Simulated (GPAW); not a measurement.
## Near-edge structure at the Cl K edge of CdCl2 (R-3m)

Aim: the near-edge shape at the Cl K edge of CdCl2 (R-3m), and what the core hole does to it.

Method: X-ray absorption from dipole matrix elements to empty bands, plane-wave PAW LDA, in GPAW 26.7.0.

Most raw output is cut from this account.

The database entry behind the starting cell has ideal inner coordinates that were not refined, so it need not match the best structure at ambient conditions.

### Step 1. The starting structure

The structure is trigonal, space group R-3m (No. 166). The conventional cell has a = 3.850 Å, b = 3.850 Å, c = 17.460 Å, α = 90.00°, β = 90.00°, γ = 120.00°. Cd has 6 Cl at 2.66 Å nearest. Cl has 3 Cd at 2.66 Å nearest. Farther neighbours and most contacts between anions are not listed.

### Step 2. The field without a hole

The ground state comes first: it tells whether the system has a gap, which decides how the excited electron is treated.

scf.py

```python
import numpy as np
from ase import Atoms
from ase.parallel import parprint, paropen
from gpaw import GPAW, PW, FermiDirac, Mixer, MixerDif, setup_paths
from gpaw.test import gen
setup_paths.insert(0, '.')
gen('Cl', name='nch1s', xcname='LDA', corehole=(1, 0, 0), write_xml=True)
from gpaw.mpi import world
world.barrier()

atoms = Atoms('CdCl2',
    cell=[[1.925, 1.11139927, 5.82],
     [-1.925, 1.11139927, 5.82],
     [0, -2.22279854, 5.82]],
    scaled_positions=[[0, 0, 0],
     [0.75, 0.75, 0.75],
     [0.25, 0.25, 0.25]],
    pbc=True)
atoms.calc = calc = GPAW(legacy_gpaw=True, mode=PW(430), xc='LDA', setups={1: 'nch1s'},
    kpts={'size': (8, 8, 8), 'gamma': True}, occupations=FermiDirac(0.05),
    charge=0, mixer=Mixer(0.1, 5, 50), maxiter=150,
    convergence={'density': 0.0001}, txt='scf.txt')
energy = atoms.get_potential_energy() + calc.get_reference_energy()
ef = calc.get_fermi_level()
out = dict(energy=energy, fermi=ef, forces=atoms.get_forces().tolist())
parprint(f'all-electron energy {energy:.4f} eV, Fermi level {ef:.4f} eV')
ev = np.array([[calc.get_eigenvalues(k, s) for k in range(len(calc.get_ibz_k_points()))] for s in range(calc.get_number_of_spins())])
out['homo'], out['lumo'], out['counts'] = ev[ev < ef].max(), ev[ev > ef].min(), sorted(set((ev < ef).sum((0, 2)).tolist()))
out['filled'] = (ev[:, 0] < ef).sum(1).tolist()
import json
with paropen('out.json', 'w') as f:
    json.dump(out, f)
```

Started as:

```
OMP_NUM_THREADS=1 mpirun -n 4 gpaw python scf.py
```

The job ended after 30 s (4 MPI ranks of Arm Neoverse V2, shared host; peak memory 0.22 GiB).

The mesh shows a gap of 3.07 eV, so the hole is first treated in a charged cell, without the excited electron.

### Step 3. Spectrum without a core hole, Cl atom 2

This cheap baseline ignores the attraction of the hole: it shows the absorber's empty states as they are in the ground state. The data set with a hole of occupation 0 only carries the core orbital.

The absorber has 3 Cd at 2.66 Å (pyramidal, site symmetry 3m).

xas.py

```python
import numpy as np
from ase import Atoms
from ase.parallel import parprint, paropen
from gpaw import GPAW, PW, FermiDirac, Mixer, MixerDif, setup_paths
from gpaw.test import gen
setup_paths.insert(0, '.')
gen('Cl', name='nch1s', xcname='LDA', corehole=(1, 0, 0), write_xml=True)
from gpaw.mpi import world
world.barrier()

atoms = Atoms('CdCl2',
    cell=[[1.925, 1.11139927, 5.82],
     [-1.925, 1.11139927, 5.82],
     [0, -2.22279854, 5.82]],
    scaled_positions=[[0, 0, 0],
     [0.75, 0.75, 0.75],
     [0.25, 0.25, 0.25]],
    pbc=True)
atoms.calc = calc = GPAW(legacy_gpaw=True, mode=PW(430), xc='LDA', setups={1: 'nch1s'},
    kpts={'size': (8, 8, 8), 'gamma': True}, occupations=FermiDirac(0.02),
    charge=0, mixer=Mixer(0.1, 5, 50), maxiter=150,
    convergence={'density': 0.0001}, txt='scf.txt')
energy = atoms.get_potential_energy() + calc.get_reference_energy()
ef = calc.get_fermi_level()
out = dict(energy=energy, fermi=ef, forces=atoms.get_forces().tolist())
parprint(f'all-electron energy {energy:.4f} eV, Fermi level {ef:.4f} eV')
ev = np.array([[calc.get_eigenvalues(k, s) for k in range(len(calc.get_ibz_k_points()))] for s in range(calc.get_number_of_spins())])
out['homo'], out['lumo'], out['counts'] = ev[ev < ef].max(), ev[ev > ef].min(), sorted(set((ev < ef).sum((0, 2)).tolist()))
out['filled'] = (ev[:, 0] < ef).sum(1).tolist()

from ase.units import Ha
from gpaw.xas import dipole_matrix_elements
nb = int(calc.get_number_of_electrons() / 2) + 48
top, nb = nb, nb + 8 + nb // 12
nscf = calc.fixed_density(kpts={'size': (7, 7, 7), 'gamma': True}, nbands=nb,
    convergence={'bands': top, 'eigenstates': 1e-5}, maxiter=60, txt='nscf.txt')
cell = atoms.cell.array
ops = [cell.T @ U.T @ np.linalg.inv(cell.T) for U in nscf.wfs.kd.symmetry.op_scc]
filled = [13]  # bands filled in the ground state, by spin
E = np.arange(-25, 34, 0.1)
fwhm = np.interp(E, [4, 25], [0.9, 3.5])
Y, X, zero, highest = 0, 0, 1e9, 1e9
for spin in range(nscf.get_number_of_spins()):
    wfs = nscf.wfs
    A = dipole_matrix_elements(wfs.setups[1])
    eps = np.zeros((wfs.kd.nibzkpts, nb))
    d = np.zeros((3, A.shape[1], wfs.kd.nibzkpts, nb), complex)
    for kpt in wfs.kpt_u:
        if kpt.s == spin and 1 in kpt.P_ani:
            eps[kpt.k] = kpt.eps_n * Ha
            d[:, :, kpt.k] = (kpt.weight * wfs.nspins / 2) ** 0.5 * np.inner(A, kpt.P_ani[1])
    world.sum(eps)
    world.sum(d)
    T = np.einsum('amkn,bmkn->abkn', d, d.conj()).real
    T = sum(np.einsum('ai,ijkn,bj->abkn', R, T, R) for R in ops) / len(ops)
    empty = np.ones_like(eps, bool) & (np.arange(nb) >= filled[spin])
    zero, highest = min(zero, eps[empty].min()), min(highest, eps[:, top - 1].min())
    lines = [(eps, T, empty)] if spin == 0 else lines + [(eps, T, empty)]
for eps, T, empty in lines:
    f = np.einsum('aakn->akn', T).reshape(3, -1)
    x = eps.ravel() - zero
    w = np.interp(x, E, fwhm) / 2.35482
    g = np.exp(-0.5 * ((E[:, None] - x) / w) ** 2) / (w * (2 * np.pi) ** 0.5)
    Y = Y + (f * empty.ravel()) @ g.T
    X = X + (f * ~empty.ravel()) @ g.T
out.update(E=E.round(2).tolist(), xas=Y.tolist(), xes=X.tolist(), zero=zero, valid=highest - zero, nk=len(eps), nb=nb)
for i in range(0, len(E), 10):
    parprint(f'{E[i]:7.2f}', *(f'{v:10.3e}' for v in Y[:, i]))
import json
with paropen('out.json', 'w') as f:
    json.dump(out, f)
```

Started as:

```
OMP_NUM_THREADS=1 mpirun -n 4 gpaw python xas.py
```

It took 88 s on 4 MPI ranks; peak memory 0.36 GiB.

The Cl K spectrum, Cl atom 2, no core hole (energy from the lowest empty level; intensity scaled to a mean of 1 over the first 20 eV; polarised curves are means over the symmetry-equivalent atoms):

```csv
E (eV),isotropic,ε ⊥ c,ε ∥ c
-2.0,0.00,0.00,0.00
-1.4,0.00,0.00,0.00
-0.8,0.00,0.00,0.00
-0.2,0.02,0.01,0.04
0.4,0.19,0.13,0.31
1.0,1.28,1.26,1.32
1.6,2.70,3.11,1.89
2.2,0.90,1.14,0.43
2.8,0.10,0.09,0.10
3.4,0.33,0.26,0.48
4.0,0.73,0.59,1.01
4.6,0.97,0.92,1.07
5.2,1.35,1.59,0.88
5.8,1.92,2.39,1.00
6.4,2.11,2.49,1.34
7.0,2.02,2.01,2.03
7.6,1.64,1.33,2.26
8.2,1.06,0.78,1.61
8.8,0.78,0.64,1.05
9.4,0.65,0.57,0.80
10.0,0.55,0.50,0.66
10.6,0.56,0.50,0.68
11.2,0.61,0.54,0.75
11.8,0.60,0.54,0.72
12.4,0.56,0.53,0.64
13.0,0.56,0.56,0.58
13.6,0.61,0.63,0.56
14.2,0.69,0.75,0.57
14.8,0.80,0.88,0.63
15.4,0.92,1.01,0.75
16.0,1.05,1.13,0.89
16.6,1.16,1.21,1.05
17.2,1.22,1.23,1.18
17.8,1.21,1.19,1.25
18.4,1.16,1.12,1.24
19.0,1.09,1.04,1.17
19.6,1.01,0.98,1.07
20.2,0.95,0.94,0.98
20.8,0.93,0.92,0.94
21.4,0.93,0.91,0.95
22.0,0.93,0.91,0.98
22.6,0.93,0.89,1.00
23.2,0.91,0.87,0.98
23.8,0.89,0.85,0.95
24.4,0.88,0.87,0.91
25.0,0.90,0.91,0.88
25.6,0.94,0.97,0.87
26.2,0.99,1.05,0.88
26.8,1.05,1.12,0.91
27.4,1.11,1.19,0.94
28.0,1.15,1.24,0.97
28.6,1.19,1.28,1.01
29.2,1.20,1.27,1.05
29.8,1.20,1.24,1.11
30.4,1.18,1.18,1.17
31.0,1.16,1.12,1.22
31.6,1.13,1.08,1.23
```

Main maxima below 24 eV (height): 1.6 eV (2.70), 6.4 eV (2.11), 11.4 eV (0.61) and 17.4 eV (1.22). A K edge sees empty p states on the absorber.

The same matrix elements for filled bands give the Cl K emission of Cl atom 2 (ground-state approximation; energy from the lowest empty level, largest value 1):

```csv
E (eV),emission
-24.00,0.00
-23.25,0.00
-22.50,0.00
-21.75,0.00
-21.00,0.00
-20.25,0.00
-19.50,0.00
-18.75,0.00
-18.00,0.00
-17.25,0.00
-16.50,0.00
-15.75,0.00
-15.00,0.00
-14.25,0.00
-13.50,0.00
-12.75,0.00
-12.00,0.00
-11.25,0.00
-10.50,0.00
-9.75,0.04
-9.00,0.04
-8.25,0.00
-7.50,0.01
-6.75,0.15
-6.00,0.31
-5.25,0.45
-4.50,0.74
-3.75,0.95
-3.00,0.58
-2.25,0.02
-1.50,0.00
-0.75,0.00
0.00,0.00
0.75,0.00
1.50,0.00
2.25,0.00
3.00,0.00
```

Emission maxima: -9.4 eV (0.06) and -3.6 eV (1.00).

### Step 4. Reference energy of the supercell

The photon energy needs a difference of total energies, so the cell and mesh of the coming hole run are first run without a hole.

scf.py, as its differences from that of step 2:

```diff
@@ -10,12 +10,21 @@
 
-atoms = Atoms('CdCl2',
-    cell=[[1.925, 1.11139927, 5.82],
-     [-1.925, 1.11139927, 5.82],
-     [0, -2.22279854, 5.82]],
+atoms = Atoms('Cd4Cl8',
+    cell=[[3.85, -2.22279854, 5.82],
+     [-3.85, -2.22279854, 5.82],
+     [0, -4.44559707, -5.82]],
     scaled_positions=[[0, 0, 0],
+     [0.5, 0.5, 0],
+     [0, 0.5, 0.5],
+     [0.5, 0, 0.5],
+     [0.75, 0.75, 0.25],
+     [0.25, 0.25, 0.25],
+     [0.75, 0.25, 0.75],
+     [0.25, 0.75, 0.75],
+     [0.25, 0.25, 0.75],
      [0.75, 0.75, 0.75],
-     [0.25, 0.25, 0.25]],
+     [0.25, 0.75, 0.25],
+     [0.75, 0.25, 0.25]],
     pbc=True)
-atoms.calc = calc = GPAW(legacy_gpaw=True, mode=PW(430), xc='LDA', setups={1: 'nch1s'},
-    kpts={'size': (8, 8, 8), 'gamma': True}, occupations=FermiDirac(0.05),
+atoms.calc = calc = GPAW(legacy_gpaw=True, mode=PW(430), xc='LDA', setups={4: 'nch1s'},
+    kpts={'size': (3, 3, 3), 'gamma': True}, occupations=FermiDirac(0.02),
     charge=0, mixer=Mixer(0.1, 5, 50), maxiter=150,
```

Started as:

```
OMP_NUM_THREADS=1 mpirun -n 4 gpaw python scf.py
```

Elapsed: 30 s, on 4 MPI ranks; peak memory 0.25 GiB; 2 min of CPU time.

Reference energy: -708334.022 eV with the cores included.

### Step 5. Spectrum with FCH, Cl atom 2

The holes are 7.3 Å apart. In GPAW the data set carries the hole's charge, so charge=0 means a charged cell and charge=-1 a neutral one. The excited electron is left out and a uniform background balances the charge. After the field has converged, empty bands are computed with the density fixed and the dipole matrix elements are summed.

xas.py, as its differences from that of step 3:

```diff
@@ -6,3 +6,3 @@
 setup_paths.insert(0, '.')
-gen('Cl', name='nch1s', xcname='LDA', corehole=(1, 0, 0), write_xml=True)
+gen('Cl', name='fch1s', xcname='LDA', corehole=(1, 0, 1), write_xml=True)
 from gpaw.mpi import world
@@ -10,12 +10,21 @@
 
-atoms = Atoms('CdCl2',
-    cell=[[1.925, 1.11139927, 5.82],
-     [-1.925, 1.11139927, 5.82],
-     [0, -2.22279854, 5.82]],
+atoms = Atoms('Cd4Cl8',
+    cell=[[3.85, -2.22279854, 5.82],
+     [-3.85, -2.22279854, 5.82],
+     [0, -4.44559707, -5.82]],
     scaled_positions=[[0, 0, 0],
+     [0.5, 0.5, 0],
+     [0, 0.5, 0.5],
+     [0.5, 0, 0.5],
+     [0.75, 0.75, 0.25],
+     [0.25, 0.25, 0.25],
+     [0.75, 0.25, 0.75],
+     [0.25, 0.75, 0.75],
+     [0.25, 0.25, 0.75],
      [0.75, 0.75, 0.75],
-     [0.25, 0.25, 0.25]],
+     [0.25, 0.75, 0.25],
+     [0.75, 0.25, 0.25]],
     pbc=True)
-atoms.calc = calc = GPAW(legacy_gpaw=True, mode=PW(430), xc='LDA', setups={1: 'nch1s'},
-    kpts={'size': (8, 8, 8), 'gamma': True}, occupations=FermiDirac(0.02),
+atoms.calc = calc = GPAW(legacy_gpaw=True, mode=PW(430), xc='LDA', setups={4: 'fch1s'},
+    kpts={'size': (3, 3, 3), 'gamma': True}, occupations=FermiDirac(0.02),
     charge=0, mixer=Mixer(0.1, 5, 50), maxiter=150,
@@ -32,5 +41,5 @@
 from gpaw.xas import dipole_matrix_elements
-nb = int(calc.get_number_of_electrons() / 2) + 48
+nb = int(calc.get_number_of_electrons() / 2) + 180
 top, nb = nb, nb + 8 + nb // 12
-nscf = calc.fixed_density(kpts={'size': (7, 7, 7), 'gamma': True}, nbands=nb,
+nscf = calc.fixed_density(kpts={'size': (4, 4, 4), 'gamma': True}, nbands=nb,
     convergence={'bands': top, 'eigenstates': 1e-5}, maxiter=60, txt='nscf.txt')
@@ -38,4 +47,4 @@
 ops = [cell.T @ U.T @ np.linalg.inv(cell.T) for U in nscf.wfs.kd.symmetry.op_scc]
-filled = [13]  # bands filled in the ground state, by spin
-E = np.arange(-25, 34, 0.1)
+filled = [52]  # bands filled in the ground state, by spin
+E = np.arange(-6, 34, 0.1)
 fwhm = np.interp(E, [4, 25], [0.9, 3.5])
@@ -44,3 +53,3 @@
     wfs = nscf.wfs
-    A = dipole_matrix_elements(wfs.setups[1])
+    A = dipole_matrix_elements(wfs.setups[4])
     eps = np.zeros((wfs.kd.nibzkpts, nb))
@@ -48,5 +57,5 @@
     for kpt in wfs.kpt_u:
-        if kpt.s == spin and 1 in kpt.P_ani:
+        if kpt.s == spin and 4 in kpt.P_ani:
             eps[kpt.k] = kpt.eps_n * Ha
-            d[:, :, kpt.k] = (kpt.weight * wfs.nspins / 2) ** 0.5 * np.inner(A, kpt.P_ani[1])
+            d[:, :, kpt.k] = (kpt.weight * wfs.nspins / 2) ** 0.5 * np.inner(A, kpt.P_ani[4])
     world.sum(eps)
```

Started as:

```
OMP_NUM_THREADS=1 mpirun -n 4 gpaw python xas.py
```

It took 5.1 min on 4 MPI ranks; peak memory 0.55 GiB.

The Cl K spectrum, Cl atom 2, full core hole (charged cell) (energy from the lowest empty level; intensity scaled to a mean of 1 over the first 20 eV; polarised curves are means over the symmetry-equivalent atoms):

```csv
E (eV),isotropic,ε ⊥ c,ε ∥ c
-2.0,0.00,0.00,0.00
-1.4,0.00,0.00,0.00
-0.8,0.00,0.00,0.00
-0.2,0.02,0.01,0.05
0.4,0.26,0.18,0.42
1.0,1.49,1.49,1.48
1.6,2.28,2.73,1.39
2.2,0.58,0.77,0.22
2.8,0.06,0.05,0.06
3.4,0.23,0.16,0.37
4.0,0.71,0.58,0.97
4.6,1.11,1.12,1.09
5.2,1.39,1.70,0.78
5.8,1.79,2.22,0.94
6.4,1.86,2.01,1.55
7.0,1.91,1.62,2.48
7.6,1.44,1.04,2.25
8.2,0.76,0.54,1.21
8.8,0.50,0.44,0.63
9.4,0.46,0.43,0.52
10.0,0.43,0.38,0.53
10.6,0.45,0.39,0.57
11.2,0.51,0.46,0.62
11.8,0.58,0.56,0.61
12.4,0.64,0.67,0.60
13.0,0.72,0.76,0.63
13.6,0.79,0.84,0.69
14.2,0.87,0.93,0.75
14.8,0.98,1.06,0.84
15.4,1.14,1.22,1.00
16.0,1.31,1.38,1.18
16.6,1.44,1.49,1.34
17.2,1.47,1.49,1.44
17.8,1.41,1.38,1.46
18.4,1.28,1.23,1.38
19.0,1.16,1.11,1.25
19.6,1.07,1.04,1.12
20.2,1.02,1.01,1.05
20.8,1.01,1.00,1.03
21.4,1.02,1.00,1.06
22.0,1.03,1.00,1.10
22.6,1.03,0.99,1.10
23.2,1.02,0.99,1.08
23.8,1.02,1.01,1.05
24.4,1.05,1.06,1.02
25.0,1.10,1.14,1.00
25.6,1.16,1.24,1.00
26.2,1.22,1.32,1.02
26.8,1.28,1.38,1.06
27.4,1.31,1.41,1.11
28.0,1.32,1.40,1.17
28.6,1.32,1.37,1.22
29.2,1.30,1.31,1.28
29.8,1.27,1.24,1.33
30.4,1.24,1.17,1.36
31.0,1.20,1.12,1.36
31.6,1.16,1.08,1.33
```

Main maxima below 24 eV (height): 1.5 eV (2.40), 6.9 eV (1.92) and 17.1 eV (1.48). 

The hole costs E(hole) − E(ground) = 2821.44 eV, and the lowest empty level of the hole cell on the spectrum's mesh lies at 3.97 eV, which puts the zero at 2825.42 eV. One term is added: -17.80 eV, since the hole is spin-paired here and a spin-polarised one costs that much less in the free atom (computed apart). The photon energy is then 2807.62 eV. The functional and the charged cell's background leave an error in such absolute values: in the free atom LDA prices this hole 9.7 eV below PBE (computed apart), and PBE is itself good to a few eV.

### Step 6. Excitation energy, Cl atom 2

With the excited electron kept in the cell the system stays neutral, and the energy difference is an excitation energy by itself. In a small cell that electron takes up a good share of the lowest empty band, or all of one, which shifts the value from the true onset.

Changed against the first core-hole run: core hole to XCH, with the smearing that suits a partly filled band.

scf.py, as its differences from that of step 4:

```diff
@@ -6,3 +6,3 @@
 setup_paths.insert(0, '.')
-gen('Cl', name='nch1s', xcname='LDA', corehole=(1, 0, 0), write_xml=True)
+gen('Cl', name='fch1s', xcname='LDA', corehole=(1, 0, 1), write_xml=True)
 from gpaw.mpi import world
@@ -27,5 +27,5 @@
     pbc=True)
-atoms.calc = calc = GPAW(legacy_gpaw=True, mode=PW(430), xc='LDA', setups={4: 'nch1s'},
-    kpts={'size': (3, 3, 3), 'gamma': True}, occupations=FermiDirac(0.02),
-    charge=0, mixer=Mixer(0.1, 5, 50), maxiter=150,
+atoms.calc = calc = GPAW(legacy_gpaw=True, mode=PW(430), xc='LDA', setups={4: 'fch1s'},
+    kpts={'size': (3, 3, 3), 'gamma': True}, occupations=FermiDirac(0.04),
+    charge=-1, mixer=Mixer(0.1, 5, 50), maxiter=150,
     convergence={'density': 0.0001}, txt='scf.txt')
```

Started as:

```
OMP_NUM_THREADS=1 mpirun -n 4 gpaw python scf.py
```

It took 26 s on 4 MPI ranks; peak memory 0.25 GiB.

The total-energy difference is 2826.26 eV. With the free-atom term of -17.80 eV for this edge, the photon energy is 2808.45 eV.

### Step 7. Reference energy of the supercell

The cutoff changes for the next run, so it gets a reference energy of its own.

scf.py, as its differences from that of step 6:

```diff
@@ -6,3 +6,3 @@
 setup_paths.insert(0, '.')
-gen('Cl', name='fch1s', xcname='LDA', corehole=(1, 0, 1), write_xml=True)
+gen('Cl', name='nch1s', xcname='LDA', corehole=(1, 0, 0), write_xml=True)
 from gpaw.mpi import world
@@ -27,5 +27,5 @@
     pbc=True)
-atoms.calc = calc = GPAW(legacy_gpaw=True, mode=PW(430), xc='LDA', setups={4: 'fch1s'},
-    kpts={'size': (3, 3, 3), 'gamma': True}, occupations=FermiDirac(0.04),
-    charge=-1, mixer=Mixer(0.1, 5, 50), maxiter=150,
+atoms.calc = calc = GPAW(legacy_gpaw=True, mode=PW(300), xc='LDA', setups={4: 'nch1s'},
+    kpts={'size': (3, 3, 3), 'gamma': True}, occupations=FermiDirac(0.02),
+    charge=0, mixer=Mixer(0.1, 5, 50), maxiter=150,
     convergence={'density': 0.0001}, txt='scf.txt')
```

Run time: 23 s. Hardware: 4 MPI ranks; peak memory 0.21 GiB.

Reference energy: -708332.236 eV with the cores included.

(Part 1 of 2 ends here.)

[Logs are printed without paths, hosts, clocks, repeated set-up lines and the standing remarks that a program may print on its own settings, such as how far it seeks lower states.]

[Hosts, paths, dates, database ids (printed as entryN), source tags and the programs' standing remarks are cut or masked in the printed files.]

[Lists of maxima count a maximum above −3 eV only where it reaches 4 % of the highest in the window and stands out from its surroundings by 2 % of it (1.5 % where it reaches 55 %); shoulders and weaker maxima are passed over, and of the rest the first, up to two pre-edge ones and the few strongest are named.]
